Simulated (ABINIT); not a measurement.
Two runs on Selenium (P3_121, 3 atoms a cell).

The structure is trigonal, space group P3_121 (No. 152). Conventional cell: a = 4.366 Å, b = 4.366 Å, c = 4.954 Å, α = 90.00°, β = 90.00°, γ = 120.00°. Nearest to Se lie 2 Se at 2.37 Å.

```
Se
1.0
     4.36620    0.00000    0.00000
    -2.18310    3.78124    0.00000
     0.00000    0.00000    4.95360
Se
3
Direct
  0.22540 0.00000 0.33333
  0.00000 0.22540 0.66667
  0.77460 0.77460 0.00000
```

The cell and positions come from the Crystallography Open Database and are kept as given unless a step says otherwise.

The first (ABINIT, G0W0 on PBE, norm-conserving files, 3×3×2 mesh, 135 bands, screening to 130.6 eV, Godby-Needs plasmon pole) moved the gap on the mesh from 1.26 eV to 1.91 eV.

**Question.** What gap does the second give (ABINIT, evGW0 on PBE, norm-conserving files, 3×3×2 mesh, 135 bands, screening to 130.6 eV, Godby-Needs plasmon pole, carried to self-consistency)?

2.00 eV, that is +0.09 eV from the first. Updating the levels in G widens the gap a little.

A denser mesh or path gives a starting gap of 1.03 eV: the GW mesh misses a band edge, so its gaps are not the fundamental one.

The 3×3×2 mesh is coarse for this cell, which bears on the long-range parts of exchange and screening.

Measured cost of this study's runs, whether or not they are used above (ABINIT, PBE, Se, 3 atoms, cutoff 48 Ha), all on 4 MPI ranks of Arm Neoverse V1, shared host:

| run | k-mesh | bands | screening cutoff | frequencies | runs | wall time |
| --- | --- | --- | --- | --- | --- | --- |
| SCF | 3×3×4 | – | – | – | 1 | 47 s |
| states at fixed density | 3×3×2 | 147 | – | – | 1 | 91 s |
| screening | 3×3×2 | 135 | 4.8 Ha | plasmon pole | 1 | 83 s |
| G0W0 self-energy | 3×3×2 | 135 | 4.8 Ha | plasmon pole | 1 | 14 s |
| evGW0 self-energy, one cycle | 3×3×2 | 135 | 4.8 Ha | plasmon pole | 4 | 86 to 90 s each |

Each time is that of one step. Some steps read the files of earlier runs, which need not all be listed here.

[Paths, hosts, dates, memory and timing lines, banners, echoed tables and standing remarks are left out of the program output.]

[Logs are printed without paths, hosts, clocks, repeated set-up lines and the standing remarks that a program may print on its own settings, such as how far it seeks lower states.]

[Runs of the session that timed out or met a known fault of the program may be left out.]

[Hosts, paths, dates, database ids (printed as entryN), source tags and the programs' standing remarks are cut or masked in the printed files.]

[G0W0 gaps are taken among the corrected bands and points alone; a level outside them can change the order at an edge.]

[Where the unnamed code stands beside ABINIT at settings called matched, ABINIT's density can come from a denser mesh and the files from another edition; pairs whose starting gaps differed by over 0.03 eV were left out, so agreement reads better than it is.]
